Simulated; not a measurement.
# Al (Fm-3m, 1 atom in the cell): heat capacity C_V against temperature, fitted and tested on a withheld row

System: Al (Fm-3m, 1 atom in the cell), 1 Al in the cell. Cell as run: a = 2.838, b = 2.838, c = 2.838 Å, angles 60.0, 60.0, 60.0°, 1 atoms. From the study “Al (Fm-3m, 1 atom in the cell): from the cell to its phonons”.

Method: DFT PBEsol, scalar-relativistic, plane waves, PAW. Settings shared by all rows: cutoff 420 eV, 20×20×20 k-mesh, 4×4×4 q-mesh, Methfessel-Paxton occupations, smearing width 0.15 eV. The program's warnings: eigensolver not converged. A phonon run warned that its eigensolver left some bands unconverged in a pass. These are harmonic frequencies at zero temperature: anharmonic shifts, linewidths and thermal expansion are left out.

Harmonic thermodynamic functions per atom, from the density of states. Interpolated from a 4×4×4 q mesh.

Results; the value marked ? is withheld:

| temperature (K) | heat capacity C_V (J/mol-atom/K) |
| --- | --- |
| 0 | 0.00 |
| 50 | 3.41 |
| 100 | 12.35 |
| 200 | 20.38 |
| 300 | ? |
| 400 | 23.66 |
| 500 | 24.11 |
| 600 | 24.36 |
| 700 | 24.51 |
| 800 | 24.61 |
| 900 | 24.68 |
| 1000 | 24.73 |

Fit the rows given and predict the heat capacity C_V at temperature = 300 K.

**Law.** At high temperature the harmonic heat capacity approaches 3R as C_V = 3R (1 − Θ²/20T² + b/T⁴), a parabola in 1/T², with Θ the second-moment Debye temperature. Only rows above 0.85 × 3R are used. In symbols, C_V = c0 + c1 w + c2 w², w = 10⁴/T², with heat capacity C_V in J/mol-atom/K.

**Fit.** Least squares on 7 rows gives c0 = 24.9406, c1 = -21.2934 and c2 = 12.9042.

| temperature (K) | w | computed | fit | computed − fit |
| --- | --- | --- | --- | --- |
| 400 | 0.0625 | 23.66 | 23.660 | 0.000 |
| 500 | 0.04 | 24.11 | 24.110 | 0.000 |
| 600 | 0.027778 | 24.36 | 24.359 | 0.001 |
| 700 | 0.020408 | 24.51 | 24.511 | -0.001 |
| 800 | 0.015625 | 24.61 | 24.611 | -0.001 |
| 900 | 0.012346 | 24.68 | 24.680 | 0.000 |
| 1000 | 0.01 | 24.73 | 24.729 | 0.001 |

The intercept, 24.94, stands against 3R = 24.94 J/(mol K). From the linear term, Θ = √(−20 × 10⁴ c1 / c0) = 413 K.

**Prediction.** At temperature = 300 K, w = 0.11111, so the law predicts 22.734 J/mol-atom/K. The computed value is 22.74 J/mol-atom/K, within one unit of its last digit of the prediction. The row lies beyond the fitted rows, so this is an extrapolation. The miss is of the size of the rounding of the printed values.

Measured cost: 37 s on 4 threads of Arm Neoverse V2, shared host (DFPT phonons, PBEsol, Al, 1 atom, k-mesh 20×20×20, cutoff 420 eV, q-mesh 4×4×4).

[Hosts, paths, dates, database ids (printed as entryN), source tags and the programs' standing remarks are cut or masked in the printed files.]
